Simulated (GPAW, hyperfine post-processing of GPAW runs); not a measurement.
# Ba2Fe2S2OF2: isotropic lines and sites in a paramagnetic 137Ba spectrum

Calculated values: DFT, revPBE+U, plane-wave PAW, GPAW setups, collinear spin, scalar-relativistic (GPAW), contact and point-dipole shifts scaled to 298 K with Θ = 0 K (a pure Curie law); spin-only moments, above the ordering temperature.

```xyz
9
Lattice="-2.0619 2.0619 9.5442 2.0619 -2.0619 9.5442 2.0619 2.0619 -9.5442" Properties=species:S:1:pos:R:3 pbc="T T T"
Ba    0.0000    0.0000    6.3773
Ba    0.0000    0.0000   12.7112
Fe    0.0000    2.0619    0.0000
Fe    2.0619    0.0000    0.0000
S     0.0000    0.0000   17.4259
S     0.0000    0.0000    1.6626
F     0.0000    2.0619    4.7721
F     2.0619    0.0000    4.7721
O     0.0000    0.0000    9.5442
```

137Ba MAS at 7.05 T (33.6 MHz), 20 kHz, 298 K; contact and dipolar shift alone, no orbital or quadrupolar part; lines under 1.5 % of the strongest are left out. NMR lines, with heights relative to the strongest:

| position (ppm) | intensity |
| --- | --- |
| 15596.3 | 1.8 |
| 16191.8 | 14 |
| 16787.4 | 95 |
| 17383.0 | 100 |
| 17978.5 | 38 |
| 18574.1 | 32 |
| 19169.6 | 6.5 |
| 19765.2 | 1.6 |

**Question.** Which lines are isotropic ones rather than spinning sidebands, and which Ba atoms give them?

Sidebands are spaced by 596 ppm (the spinning rate over the resonance of 33.6 MHz). An isotropic line need not be the tallest: it is the area-weighted centre of its own family of sidebands, and the one that stays put when the rate is changed. Isotropic shifts: 17383 ppm for atom 1 and the 1 atom equivalent to it (12 Fe through links of 78° (8), 90° (4) and 141° (8)), reduced anisotropy 1620 ppm.

Cost of the run (GPAW, SCF, revPBE+U, spin-polarised, Ba2Fe2S2OF2, 9 atoms, k-mesh 6×6×6, cutoff 500 eV): 9.7 min of wall time on 4 MPI ranks of Arm Neoverse V2, shared host.

[Logs are printed without paths, hosts, clocks, repeated set-up lines and the standing remarks that a program may print on its own settings, such as how far it seeks lower states.]

[Hosts, paths, dates, database ids (printed as entryN), source tags and the programs' standing remarks are cut or masked in the printed files.]
